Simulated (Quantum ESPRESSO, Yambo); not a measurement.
# BaO2 (I4/mmm): Bethe-Salpeter spectra with Yambo, part 2 of 4

Aim: the absorption spectrum of BaO2 (I4/mmm) with electron-hole interaction, and what each part of the kernel does.

Quantum ESPRESSO 7.5 and Yambo 5.3.0; LDA and many-body steps on it, plane waves. Known limits of the many-body steps: not at the basis limit; no spin-orbit coupling; bindings not settled in the k mesh.

So far. Step 4 (Screening and self-energy, 4×4×4 mesh, 122 bands …): The gap on the mesh goes from 1.91 eV to 3.78 eV, a correction of +1.88 eV. Step 5 (Excitons): The lowest state lies at 3.049 eV, 0.735 eV under the direct gap.

## 6. Levels from G0W0

This step: Bethe-Salpeter equation on LDA with G0W0 levels, plane waves, norm-conserving pseudopotentials.

The input, bse4.in:

```
optics
bss
bse
em1s
dipoles
rim_cut
RandQpts= 1000000
RandGvec= 1 RL
Chimod= "HARTREE"
BSKmod= "SEX"
BSEmod= "resonant"
BSSmod= "d"
BSENGexx= 30 Ry
BSENGBlk= 6 Ry
% BSEQptR
 1 | 1 |
%
% BSEBands
 10 | 14 |
%
% BEnRange
 0 | 7 | eV
%
% BDmRange
 0.1 | 0.1 | eV
%
BEnSteps= 141
% BLongDir
 1 | 0 | 0 |
%
% BndsRnXs
 1 | 62 |
%
NGsBlkXs= 6 Ry
% LongDrXs
 1 | 1 | 1 |
%
KfnQPdb= "E < ./gw1/ndb.QP"
WRbsWF
```

On the command line:

```bash
OMP_NUM_THREADS=1 mpirun -n 4 yambo -F bse4.in -J bse4,bse3_W -C bse4 > bse4.log
```

The log of the run:

```text
 Yambo, version 5.3.0

 [02] CORE Variables Setup
 =========================

  [... cell, symmetries and grids as in the set-up ...]

  [02.05] Energies & Occupations
  ==============================

  [X] === General ===
  [X] Electronic Temperature                        :  0.000000  0.000000 [eV K]
  [X] Bosonic    Temperature                        :  0.000000  0.000000 [eV K]
  [X] Finite Temperature mode                       : no
  [X] El. density                                   :  0.44914E+24 [cm-3]
  [X] Fermi Level                                   :  8.601284 [eV]

  [X] === Gaps and Widths ===
  [X] Conduction Band Min                           :  1.905294 [eV]
  [X] Valence Band Max                              :  0.000000 [eV]
  [X] Filled Bands                                  :  11
  [X] Empty Bands                                   :   12  122
  [X] Direct Gap                                    :  1.905294 [eV]
  [X] Direct Gap localized at k                     :  13
  [X] Indirect Gap                                  :  1.905294 [eV]
  [X] Indirect Gap between kpts                     :  13  13
  [X] Last valence band width                       :  1.250957 [eV]
  [X] 1st conduction band width                     :  3.167096 [eV]

 [03] Transferred momenta grid and indexing
 ==========================================

 IBZ Q-points                                      :  13
 BZ  Q-points                                      :   64

 K/Q-points units:
 rlu = crystal or reduced units; cc = cartesian coordinates; iku = interal k-units

 Q [ 1]         [rlu]:  0.000000  0.000000  0.000000
 Q [ 2]         [rlu]: -0.79743E-17  0.14230E-16  0.25000
 Q [ 3]         [rlu]:  0.15949E-16 -0.28460E-16 -0.50000
[...]
[K+QP] Fermi Level                                : -0.852254 [eV]

  [K+QP] === Gaps and Widths ===
  [K+QP] Conduction Band Min                        :  3.783276 [eV]
  [K+QP] Valence Band Max                           : -0.724740E-5 [eV]
  [K+QP] Filled Bands                               :  11
  [K+QP] Empty Bands                                :   12  122
  [K+QP] Direct Gap                                 :  3.783284 [eV]
  [K+QP] Direct Gap localized at k                  :  13
  [K+QP] Indirect Gap                               :  3.783284 [eV]
  [K+QP] Indirect Gap between kpts                  :  13  13
  [K+QP] Last valence band width                    :  1.391193 [eV]
  [K+QP] 1st conduction band width                  :  4.225280 [eV]

  [coarse-grid] Minimum Bare Gap        [ev]:  1.905294
  [coarse-grid] Minimum Gap Correction  [ev]:  1.877990

  Eqp @ K [ 1]
  -26.50288 -20.94450 -14.12752 -11.13537 -11.13537 -11.11773  -6.71665  -3.87066
   -3.87066  -1.35789  -1.35785   5.09221   6.33698   8.20358   9.99194  10.15351
   10.74480  10.74480  11.80349  18.92167  21.94121  21.94121  23.77992  23.77992
  Eqp @ K [ 2]
[...]
Eqp @ K [ 3]
[...]
Eqp @ K [ 8]
[...]
Eqp @ K [ 9]
[...]
-3.67400      0.00000    -0.724740E-5   3.78328      7.15958      7.81358      10.0241      10.6670
   10.75167  10.75167  12.90236  15.17052  15.17052  17.70371  17.97411  18.47209

 [06] Dipoles
 ============

  [06.01] Setup: observables and procedures
  =========================================

  [WARNING] [r,Vnl^pseudo] included in position and velocity dipoles.

  [WARNING] In case H contains other non local terms, these are neglected

 [07] Static Dielectric Matrix
 =============================

    [08.01.05.02] Main kernel loop
    ==============================

    [08.01.05.03] Wave-Function Phases
    ==================================

    [BSE] WF phases found       :  66.53846 [o/o]

   [08.01.06] BSE solver(s) @q1
   ============================

   [08.01.07] Diago Solver @q1
   ===========================

 [11] Game Over & Game summary
```

Numbers from this step:

```
transitions in the window                                      : 384
direct gap of the transition levels                            : 3.783 eV
lowest state                                                   : 3.056 eV
first strong exciton (over a fiftieth of the strongest listed) : 4.272 eV
binding of the lowest state below the direct gap               : 0.7276 eV
Coulomb term of one mesh cell                                  : 0.7786 eV
```

The binding is 0.93 times the screened Coulomb term of one mesh cell (0.78 eV), so it is not shown settled.

The lowest state lies at 3.056 eV, 0.728 eV under the direct gap.

## 7. Triplet (no exchange term)

This step: Bethe-Salpeter equation on LDA with a scissors shift, plane waves, norm-conserving pseudopotentials.

bse5.in, as its differences from bse4.in of step 6:

```diff
@@ -12,3 +12,3 @@
 BSSmod= "d"
-BSENGexx= 30 Ry
+BSENGexx= 1 RL
 BSENGBlk= 6 Ry
@@ -37,3 +37,5 @@
 %
-KfnQPdb= "E < ./gw1/ndb.QP"
+% KfnQP_E
+ 1.878 | 1.0 | 1.0 |
+%
 WRbsWF
```

On the command line:

```bash
OMP_NUM_THREADS=1 mpirun -n 4 yambo -F bse5.in -J bse5,bse3_W -C bse5 > bse5.log
```

The log of the run:

```text
 Yambo, version 5.3.0

 [02] CORE Variables Setup
 =========================

  [... cell, symmetries and grids as in the set-up ...]

  [02.05] Energies & Occupations
  ==============================

  [X] === General ===
  [X] Electronic Temperature                        :  0.000000  0.000000 [eV K]
  [X] Bosonic    Temperature                        :  0.000000  0.000000 [eV K]
  [X] Finite Temperature mode                       : no
  [X] El. density                                   :  0.44914E+24 [cm-3]
  [X] Fermi Level                                   :  8.601284 [eV]

  [X] === Gaps and Widths ===
  [X] Conduction Band Min                           :  1.905294 [eV]
  [X] Valence Band Max                              :  0.000000 [eV]
  [X] Filled Bands                                  :  11
  [X] Empty Bands                                   :   12  122
  [X] Direct Gap                                    :  1.905294 [eV]
  [X] Direct Gap localized at k                     :  13
  [X] Indirect Gap                                  :  1.905294 [eV]
  [X] Indirect Gap between kpts                     :  13  13
  [X] Last valence band width                       :  1.250957 [eV]
  [X] 1st conduction band width                     :  3.167096 [eV]

 [03] Transferred momenta grid and indexing
 ==========================================

 IBZ Q-points                                      :  13
 BZ  Q-points                                      :   64

 K/Q-points units:
 rlu = crystal or reduced units; cc = cartesian coordinates; iku = interal k-units

 Q [ 1]         [rlu]:  0.000000  0.000000  0.000000
 Q [ 2]         [rlu]: -0.79743E-17  0.14230E-16  0.25000
 Q [ 3]         [rlu]:  0.15949E-16 -0.28460E-16 -0.50000
[...]
[K+QP] Fermi Level                                :  0.000000 [eV]

  [K+QP] === Gaps and Widths ===
  [K+QP] Conduction Band Min                        :  3.783294 [eV]
  [K+QP] Valence Band Max                           :  0.000000 [eV]
  [K+QP] Filled Bands                               :  11
  [K+QP] Empty Bands                                :   12  122
  [K+QP] Direct Gap                                 :  3.783294 [eV]
  [K+QP] Direct Gap localized at k                  :  13
  [K+QP] Indirect Gap                               :  3.783294 [eV]
  [K+QP] Indirect Gap between kpts                  :  13  13
  [K+QP] Last valence band width                    :  1.250957 [eV]
  [K+QP] 1st conduction band width                  :  3.167096 [eV]

  [coarse-grid] Minimum Bare Gap        [ev]:  1.905294
  [coarse-grid] Minimum Gap Correction  [ev]:  1.878000

  Eqp @ K [ 1]
  -26.34048 -20.78210 -13.96511 -10.97297 -10.97297 -10.95533  -6.55424  -3.70825
  -3.708253 -1.195483 -1.195483  4.972648  6.240272  7.103274  8.891631  9.053202
    9.64449   9.64449  10.70319  17.82136  20.84090  20.84090  22.67961  22.67962
  Eqp @ K [ 2]
[...]
Eqp @ K [ 3]
[...]
Eqp @ K [ 8]
[...]
Eqp @ K [ 9]
[...]
-3.67400    -0.242644E-8   0.00000      3.78329      6.29166      7.58696      9.79746      10.4403
   10.52504  10.52504  12.67574  14.94390  14.94390  17.47709  17.74749  18.24547

 [06] Dipoles
 ============

  [06.01] Setup: observables and procedures
  =========================================

  [WARNING] [r,Vnl^pseudo] included in position and velocity dipoles.

  [WARNING] In case H contains other non local terms, these are neglected

 [07] Static Dielectric Matrix
 =============================

    [08.01.05.02] Main kernel loop
    ==============================

    [08.01.05.03] Wave-Function Phases
    ==================================

    [BSE] WF phases found       :  66.53846 [o/o]

   [08.01.06] BSE solver(s) @q1
   ============================

   [08.01.07] Diago Solver @q1
   ===========================

 [11] Game Over & Game summary
```

The lowest triplet lies at 2.860 eV; without spin-orbit coupling triplets are dark, so no spectrum is read.

## 8. Beyond Tamm-Dancoff

bse6.in, as its differences from bse5.in of step 7:

```diff
@@ -10,5 +10,5 @@
 BSKmod= "SEX"
-BSEmod= "resonant"
+BSEmod= "coupling"
 BSSmod= "d"
-BSENGexx= 1 RL
+BSENGexx= 30 Ry
 BSENGBlk= 6 Ry
```

On the command line:

```bash
OMP_NUM_THREADS=1 mpirun -n 4 yambo -F bse6.in -J bse6,bse3_W -C bse6 > bse6.log
```

The log of the run:

```text
 Yambo, version 5.3.0

 [02] CORE Variables Setup
 =========================

  [... cell, symmetries and grids as in the set-up ...]

  [02.05] Energies & Occupations
  ==============================

  [X] === General ===
  [X] Electronic Temperature                        :  0.000000  0.000000 [eV K]
  [X] Bosonic    Temperature                        :  0.000000  0.000000 [eV K]
  [X] Finite Temperature mode                       : no
  [X] El. density                                   :  0.44914E+24 [cm-3]
[...]
=========================================

  [WARNING] [r,Vnl^pseudo] included in position and velocity dipoles.

  [WARNING] In case H contains other non local terms, these are neglected

 [07] Static Dielectric Matrix
 =============================

    [08.01.05.02] Main kernel loop
    ==============================

    [08.01.05.03] Wave-Function Phases
    ==================================

    [BSE] WF phases found       :  66.53846 [o/o]

   [08.01.06] BSE solver(s) @q1
   ============================

   [08.01.07] Diago Solver @q1
   ===========================

   [WARNING] Parallel non-herm diag not yet implemented. Switching to LK

 [11] Game Over & Game summary
```

Numbers from this step:

```
transitions in the window                                      : 384
direct gap of the transition levels                            : 3.783 eV
lowest state                                                   : 3.049 eV
first strong exciton (over a fiftieth of the strongest listed) : 3.748 eV
binding of the lowest state below the direct gap               : 0.7342 eV
Coulomb term of one mesh cell                                  : 0.7786 eV
```

The binding is 0.94 times the screened Coulomb term of one mesh cell (0.78 eV), so it is not shown settled.

The lowest state lies at 3.049 eV, 0.734 eV under the direct gap.

The ε₂ has structure finer than the step of the table below, so its rows give means over 0.25 eV, whole bins alone (the curve runs from 0 to 7 eV). Peaks (eV: height): BSE 6.200: 7.52, 6.800: 3.04; no electron-hole interaction 5.350: 0.966.

Field along x; broadening 0.1 eV; transition window only. Limits: finite bands, cutoff and mesh; no spin-orbit coupling; exciton not shown settled in the k mesh. The ε₂ by photon energy; means over each step:

```
photon energy (eV)      BSE  no electron-hole interaction
              0.25   9.2e-4                        5.1e-4
              0.50  0.00187                       0.00103
              0.75  0.00286                       0.00157
              1.00  0.00392                       0.00213
              1.25  0.00510                       0.00273
              1.50  0.00642                       0.00337
              1.75  0.00797                       0.00408
              2.00  0.00982                       0.00486
              2.25   0.0121                       0.00575
              2.50   0.0152                       0.00678
              2.75   0.0196                       0.00799
              3.00   0.0268                       0.00945
              3.25   0.0425                        0.0113
              3.50    0.113                        0.0136
              3.75    0.375                        0.0167
              4.00    0.175                        0.0211
              4.25    0.165                        0.0283
              4.50    0.240                        0.0437
              4.75    0.582                         0.103
              5.00    0.532                         0.154
              5.25    0.768                         0.608
              5.50    0.483                         0.759
              5.75     1.02                         0.579
              6.00     3.38                         0.293
              6.25     5.99                         0.244
              6.50     2.13                         0.248
              6.75     2.44                         0.541
```

## 9. Finite momentum (q 2)

bse7.in, as its differences from bse6.in of step 8:

```diff
@@ -10,3 +10,3 @@
 BSKmod= "SEX"
-BSEmod= "coupling"
+BSEmod= "resonant"
 BSSmod= "d"
@@ -15,3 +15,3 @@
 % BSEQptR
- 1 | 1 |
+ 2 | 2 |
 %
```

On the command line:

```bash
OMP_NUM_THREADS=1 mpirun -n 4 yambo -F bse7.in -J bse7,bse3_W -C bse7 > bse7.log
```

The log of the run:

```text
 Yambo, version 5.3.0

 [02] CORE Variables Setup
 =========================

  [... cell, symmetries and grids as in the set-up ...]

  [02.05] Energies & Occupations
  ==============================

  [X] === General ===
  [X] Electronic Temperature                        :  0.000000  0.000000 [eV K]
  [X] Bosonic    Temperature                        :  0.000000  0.000000 [eV K]
  [X] Finite Temperature mode                       : no
  [X] El. density                                   :  0.44914E+24 [cm-3]
[...]
[06] Dipoles
 ============

  [06.01] Setup: observables and procedures
  =========================================

  [WARNING] [r,Vnl^pseudo] included in position and velocity dipoles.

  [WARNING] In case H contains other non local terms, these are neglected

 [07] Static Dielectric Matrix
 =============================

    [08.01.05.02] Main kernel loop
    ==============================

    [08.01.05.03] Wave-Function Phases
    ==================================

    [BSE] WF phases found       :  66.53846 [o/o]

   [08.01.06] BSE solver(s) @q2
   ============================

   [08.01.07] Diago Solver @q2
   ===========================

 [11] Game Over & Game summary
```

This step gave:

```
transitions in the window                                      : 384
lowest state                                                   : 3.178 eV
first strong exciton (over a fiftieth of the strongest listed) : 3.940 eV
```

The lowest state lies at 3.178 eV.

## 10. Finite momentum (q 3)

bse8.in, as its differences from bse7.in of step 9:

```diff
@@ -15,3 +15,3 @@
 % BSEQptR
- 2 | 2 |
+ 3 | 3 |
 %
```

On the command line:

```bash
OMP_NUM_THREADS=1 mpirun -n 4 yambo -F bse8.in -J bse8,bse3_W -C bse8 > bse8.log
```

The log of the run:

```text
 Yambo, version 5.3.0

 [02] CORE Variables Setup
 =========================

  [... cell, symmetries and grids as in the set-up ...]

  [02.05] Energies & Occupations
  ==============================

  [X] === General ===
  [X] Electronic Temperature                        :  0.000000  0.000000 [eV K]
  [X] Bosonic    Temperature                        :  0.000000  0.000000 [eV K]
  [X] Finite Temperature mode                       : no
  [X] El. density                                   :  0.44914E+24 [cm-3]
[...]
[06] Dipoles
 ============

  [06.01] Setup: observables and procedures
  =========================================

  [WARNING] [r,Vnl^pseudo] included in position and velocity dipoles.

  [WARNING] In case H contains other non local terms, these are neglected

 [07] Static Dielectric Matrix
 =============================

    [08.01.05.02] Main kernel loop
    ==============================

    [08.01.05.03] Wave-Function Phases
    ==================================

    [BSE] WF phases found       :  66.53846 [o/o]

   [08.01.06] BSE solver(s) @q3
   ============================

   [08.01.07] Diago Solver @q3
   ===========================

 [11] Game Over & Game summary
```

This step gave:

```yaml
transitions_in_the_window: 384
lowest_state: 3.313 eV
first_strong_exciton_over_a_fiftieth_of_the_strongest_listed: 3.952 eV
```

The lowest state lies at 3.313 eV.

## 11. RPA with local fields (no direct term)

The input, bse9.in:

```
optics
bss
bse
em1s
dipoles
rim_cut
RandQpts= 1000000
RandGvec= 1 RL
Chimod= "HARTREE"
BSKmod= "HARTREE"
BSEmod= "resonant"
BSSmod= "h"
BSENGexx= 30 Ry
BSENGBlk= 6 Ry
% BSEQptR
 1 | 1 |
%
% BSEBands
 8 | 14 |
%
% BEnRange
 0 | 9 | eV
%
% BDmRange
 0.1 | 0.1 | eV
%
BEnSteps= 181
% BLongDir
 1 | 0 | 0 |
%
% BndsRnXs
 1 | 62 |
%
NGsBlkXs= 6 Ry
% LongDrXs
 1 | 1 | 1 |
%
% KfnQP_E
 1.878 | 1.0 | 1.0 |
%
BSHayTrs= -0.02
```

On the command line:

```bash
OMP_NUM_THREADS=1 mpirun -n 4 yambo -F bse9.in -J bse9,bse3_W -C bse9 > bse9.log
```

The log of the run:

```text
 Yambo, version 5.3.0

 [02] CORE Variables Setup
 =========================

  [... cell, symmetries and grids as in the set-up ...]

  [02.05] Energies & Occupations
  ==============================

  [X] === General ===
  [X] Electronic Temperature                        :  0.000000  0.000000 [eV K]
  [X] Bosonic    Temperature                        :  0.000000  0.000000 [eV K]
  [X] Finite Temperature mode                       : no
  [X] El. density                                   :  0.44914E+24 [cm-3]
[...]
===========================

  [08.02] BSE solver(s) @q1
  =========================

  [08.03] Haydock Solver in the optics basis @q1 using the hermitian scheme
  =========================================================================

  Accuracy (requested)      : -0.020000 [o/o]

  [WARNING] [EPS_extend] Possible inaccuracy in the EPS prolungation

  [WARNING] [EPS_extend] Possible inaccuracy in the EPS prolungation

  [WARNING] [EPS_extend] Possible inaccuracy in the EPS prolungation

  [WARNING] [EPS_extend] Possible inaccuracy in the EPS prolungation

  [WARNING] [EPS_extend] Possible inaccuracy in the EPS prolungation
  Iterations                :   57

 [11] Game Over & Game summary
```

This step gave:

```yaml
transitions_in_the_window: 768
direct_gap_of_the_transition_levels: 3.783 eV
```

[end of part 2 of 4]

[Paths, hosts, dates, memory and timing lines, banners, echoed tables and standing remarks are left out of the program output.]

[Logs are printed without paths, hosts, clocks, repeated set-up lines and the standing remarks that a program may print on its own settings, such as how far it seeks lower states.]

[Runs of the session that timed out or met a known fault of the program may be left out.]

[Hosts, paths, dates, database ids (printed as entryN), source tags and the programs' standing remarks are cut or masked in the printed files.]
